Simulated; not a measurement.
**MnSi: parallel and opposed starts**

A self-consistent run ends on one state, which hangs on the start. Several orders of MnSi are therefore started and their energies compared.

Main program and level: unnamed code; PBEsol; plane-wave spin-polarised DFT, collinear, default PAW files, self-consistent single point.

**What experiment says.**

“Magnetic molecular orbitals in MnSi” (2022, arxiv:2206.13699) reports for MnSi, cubic B20, by SQUID magnetometry (floating-zone single crystal): moment (saturated moment per Mn, field above 6000 Oe) 0.4 μB [Field-induced saturated moment from bulk magnetization of an itinerant magnet; the …].

Report form: the programs' logs are mostly left out.

The database entry behind the starting cell differs from later determinations by our own check (0.1 to 0.3 % short, probably kX units), so it need not match the best structure at ambient conditions.

In doubt: warnings of the run leave room for a lower electronic state (step 6), so energies may not be the lowest and differences between runs may mislead.

### 1. Starting point

It takes space group P2_13 (No. 198, cubic). Conventional cell: a = 4.548 Å, b = 4.548 Å, c = 4.548 Å, α = 90.00°, β = 90.00°, γ = 90.00°. Nearest to Mn lie 7 Si at 2.30 to 2.53 Å. Nearest to Si lie 7 Mn at 2.30 to 2.53 Å. Farther neighbours are not listed.

### 2. Start 1: ferro ++++

A self-consistent run from these starting moments shows which magnetic state they lead to.

All moments start parallel, the simplest order.

input.yaml reads:

```yaml
crystal:
  lattice:
    - [4.548, 0.0, 0.0]
    - [0.0, 4.548, 0.0]
    - [0.0, 0.0, 4.548]
  atoms:
    - { symbol: Mn, position: [0.138, 0.138, 0.138], spin: 3.5 }
    - { symbol: Mn, position: [0.362, 0.862, 0.638], spin: 3.5 }
    - { symbol: Mn, position: [0.638, 0.362, 0.862], spin: 3.5 }
    - { symbol: Mn, position: [0.862, 0.638, 0.362], spin: 3.5 }
    - { symbol: Si, position: [0.846, 0.846, 0.846] }
    - { symbol: Si, position: [0.654, 0.154, 0.346] }
    - { symbol: Si, position: [0.346, 0.654, 0.154] }
    - { symbol: Si, position: [0.154, 0.346, 0.654] }
magnetization:
  spin_polarized: true
kpoints:
  mp_grid: { grid: [8, 8, 8] }
hamiltonian:
  xc: pbesol
scf:
  occupations: { method: fermi_dirac, width: 0.15 }
checkpoint:
  write: ground.run
  compress: false
  write_wavefunctions: false
  write_every: 100000
```

The run is started by

```sh
$ dft run input.yaml --threads 4 --pin off --max-ram 8192MiB --backend cpu --events-out ev --progress --plain --runs-dir out
```

Elapsed: 22 s, on 4 threads of Arm Neoverse V1, shared host; peak memory 0.64 GiB.

Site moment by atom:

| atom | site moment (μB) |
| --- | --- |
| Mn1 | 0.908 |
| Mn2 | 0.908 |
| Mn3 | 0.908 |
| Mn4 | 0.908 |
| Si5 | -0.037 |
| Si6 | -0.037 |
| Si7 | -0.037 |
| Si8 | -0.037 |

The run ends ferromagnetic, with moments up to 0.908 μB.

### 3. Start 2: antiferro ++−−

Now an order with opposed moments, at the same cutoff and smearing.

input.yaml: that of step 2 with these lines changed.

```diff
@@ -8,4 +8,4 @@
     - { symbol: Mn, position: [0.362, 0.862, 0.638], spin: 3.5 }
-    - { symbol: Mn, position: [0.638, 0.362, 0.862], spin: 3.5 }
-    - { symbol: Mn, position: [0.862, 0.638, 0.362], spin: 3.5 }
+    - { symbol: Mn, position: [0.638, 0.362, 0.862], spin: -3.5 }
+    - { symbol: Mn, position: [0.862, 0.638, 0.362], spin: -3.5 }
     - { symbol: Si, position: [0.846, 0.846, 0.846] }
```

Run time: 5.2 min. Hardware: 4 threads; peak memory 1.4 GiB.

Site moment by atom:

| atom | site moment (μB) |
| --- | --- |
| Mn1 | 0.908 |
| Mn2 | 0.908 |
| Mn3 | 0.908 |
| Mn4 | 0.908 |
| Si5 | -0.037 |
| Si6 | -0.037 |
| Si7 | -0.037 |
| Si8 | -0.037 |

The run ends ferromagnetic, with moments up to 0.908 μB; some typed moments turned over.

### 4. Order 3, typed as antiferro q=(0,1/2,1/2) +−+−+−−+

Wavevectors q are in fractions of the reciprocal vectors of the first cell as typed.

The cell is doubled to 16 atoms to hold this order.

input.yaml reads:

```yaml
crystal:
  lattice:
    - [4.548, 0.0, 0.0]
    - [0.0, 9.096, 0.0]
    - [0.0, 4.548, 4.548]
  atoms:
    - { symbol: Mn, position: [0.138, 0.0, 0.138], spin: 3.5 }
    - { symbol: Mn, position: [0.138, 0.5, 0.138], spin: -3.5 }
    - { symbol: Mn, position: [0.362, 0.112, 0.638], spin: 3.5 }
    - { symbol: Mn, position: [0.362, 0.612, 0.638], spin: -3.5 }
    - { symbol: Mn, position: [0.638, 0.75, 0.862], spin: 3.5 }
    - { symbol: Mn, position: [0.638, 0.25, 0.862], spin: -3.5 }
    - { symbol: Mn, position: [0.862, 0.138, 0.362], spin: -3.5 }
    - { symbol: Mn, position: [0.862, 0.638, 0.362], spin: 3.5 }
    - { symbol: Si, position: [0.846, 0.0, 0.846] }
    - { symbol: Si, position: [0.846, 0.5, 0.846] }
    - { symbol: Si, position: [0.654, 0.904, 0.346] }
    - { symbol: Si, position: [0.654, 0.404, 0.346] }
    - { symbol: Si, position: [0.346, 0.25, 0.154] }
    - { symbol: Si, position: [0.346, 0.75, 0.154] }
    - { symbol: Si, position: [0.154, 0.846, 0.654] }
    - { symbol: Si, position: [0.154, 0.346, 0.654] }
magnetization:
  spin_polarized: true
kpoints:
  mp_grid: { grid: [8, 4, 8] }
hamiltonian:
  xc: pbesol
scf:
  occupations: { method: fermi_dirac, width: 0.15 }
checkpoint:
  write: ground.run
  compress: false
  write_wavefunctions: false
  write_every: 100000
```

It took 6.5 min on 4 threads; peak memory 3.4 GiB.

The run was cut off at the time limit after its SCF loop had closed; no result of it is taken.

### 5. Start 4: antiferro q=(0,0,1/2) +−+−+−+−

The cell is doubled to 16 atoms to hold this order.

input.yaml reads:

```yaml
crystal:
  lattice:
    - [4.548, 0.0, 0.0]
    - [0.0, 4.548, 0.0]
    - [0.0, 0.0, 9.096]
  atoms:
    - { symbol: Mn, position: [0.138, 0.138, 0.069], spin: 3.5 }
    - { symbol: Mn, position: [0.138, 0.138, 0.569], spin: -3.5 }
    - { symbol: Mn, position: [0.362, 0.862, 0.319], spin: 3.5 }
    - { symbol: Mn, position: [0.362, 0.862, 0.819], spin: -3.5 }
    - { symbol: Mn, position: [0.638, 0.362, 0.431], spin: 3.5 }
    - { symbol: Mn, position: [0.638, 0.362, 0.931], spin: -3.5 }
    - { symbol: Mn, position: [0.862, 0.638, 0.181], spin: 3.5 }
    - { symbol: Mn, position: [0.862, 0.638, 0.681], spin: -3.5 }
    - { symbol: Si, position: [0.846, 0.846, 0.423] }
    - { symbol: Si, position: [0.846, 0.846, 0.923] }
    - { symbol: Si, position: [0.654, 0.154, 0.173] }
    - { symbol: Si, position: [0.654, 0.154, 0.673] }
    - { symbol: Si, position: [0.346, 0.654, 0.077] }
    - { symbol: Si, position: [0.346, 0.654, 0.577] }
    - { symbol: Si, position: [0.154, 0.346, 0.327] }
    - { symbol: Si, position: [0.154, 0.346, 0.827] }
magnetization:
  spin_polarized: true
kpoints:
  mp_grid: { grid: [8, 8, 4] }
hamiltonian:
  xc: pbesol
scf:
  occupations: { method: fermi_dirac, width: 0.15 }
checkpoint:
  write: ground.run
  compress: false
  write_wavefunctions: false
  write_every: 100000
```

The job ended after 6.5 min (4 threads; peak memory 3.6 GiB).

The run was cut off at the time limit after its SCF loop had closed; no result of it is taken.

### 6. Start 5: antiferro q=(0,0,1/2) +−+−−++−

The cell is doubled to 16 atoms to hold this order.

input.yaml: that of step 5 with these lines changed.

```diff
@@ -10,4 +10,4 @@
     - { symbol: Mn, position: [0.362, 0.862, 0.819], spin: -3.5 }
-    - { symbol: Mn, position: [0.638, 0.362, 0.431], spin: 3.5 }
-    - { symbol: Mn, position: [0.638, 0.362, 0.931], spin: -3.5 }
+    - { symbol: Mn, position: [0.638, 0.362, 0.431], spin: -3.5 }
+    - { symbol: Mn, position: [0.638, 0.362, 0.931], spin: 3.5 }
     - { symbol: Mn, position: [0.862, 0.638, 0.181], spin: 3.5 }
```

Wall time 4.4 min (4 threads); peak memory 3.7 GiB.

The run ends antiferromagnetic, with moments up to 0.864 μB, 6.95 meV an atom above the first run in free energy.

### 7. The states side by side

Lowest of the starts tried; no proof of the ground state; «order kept» is no where a typed moment turned over or fell under 0.15 μB. Ranking, by row:

| typed order | final state | order kept | energy over the lowest (meV an atom) | energy (meV a magnetic atom) | largest moment (μB) | net moment (μB a cell) | atoms |
| --- | --- | --- | --- | --- | --- | --- | --- |
| ferro ++++ | ferromagnetic | yes | 0 | 0 | 0.908 | 3.585 | 8 |
| antiferro ++-- | ferromagnetic | no | 0 | 0 | 0.908 | 3.585 | 8 |
| antiferro q=(0,0,1/2) +-+--++- | antiferromagnetic | yes | 6.947 | 13.89 | 0.864 | 0 | 16 |

### 8. What came out

| Item | Value |
| --- | --- |
| lowest state found | ferromagnetic (typed ferro ++++) |
| largest site moment in that state | 0.908 μB |
| net moment a cell in that state | 3.58 μB |
| next state | antiferromagnetic, 13.9 meV a magnetic atom higher |

Of the runs that finished, the ferromagnetic state from the start «ferro ++++» lies lowest, with moments up to 0.908 μB, 14 meV a magnetic atom below the next, an antiferromagnetic state. 1 of 3 starts lost or turned typed moments, so their energies belong to the state reached, not the one typed. Not in the ranking, since the run did not finish: «antiferro q=(0,1/2,1/2) +−+−+−−+» and «antiferro q=(0,0,1/2) +−+−+−+−». These are free energies at a smearing of 0.15 eV; extrapolated to zero width the step to the next state is 23.9 meV a magnetic atom.

To bear in mind: Only free energies at a smearing of 0.15 eV are compared; with states at the Fermi level the differences shift at zero width. Only 2 distinct collinear end states were compared; further patterns, canted and longer-period orders are not in the ranking. Computed site moments are spin alone, and a bulk measurement is set against the net moment of the parallel state; measured ones hold the orbital part as well. The cell is a database entry; whether it is the phase that this substance takes at low temperature was not checked, so the results belong to this structure alone.

Computed beside measured:

```
                                     quantity  measured           PBEsol
moment (net of the parallel state, a Mn) (μB)       0.4  0.90 (+124.0 %)
```

Measured values from arxiv:2206.13699 (2022).

Verdict: The moment is off by +124.0 %. No cell relaxation is part of this session.

[Logs and program files are shortened in this print: banners, set-up blocks, solver, clock and traceback lines can be left out without a mark of their own.]

[Logs are printed without paths, hosts, clocks, repeated set-up lines and the standing remarks that a program may print on its own settings, such as how far it seeks lower states.]

[Hosts, paths, dates, database ids (printed as entryN), source tags and the programs' standing remarks are cut or masked in the printed files.]

[Where a cell is said to come from a database of computed structures, the database is the Materials Project.]
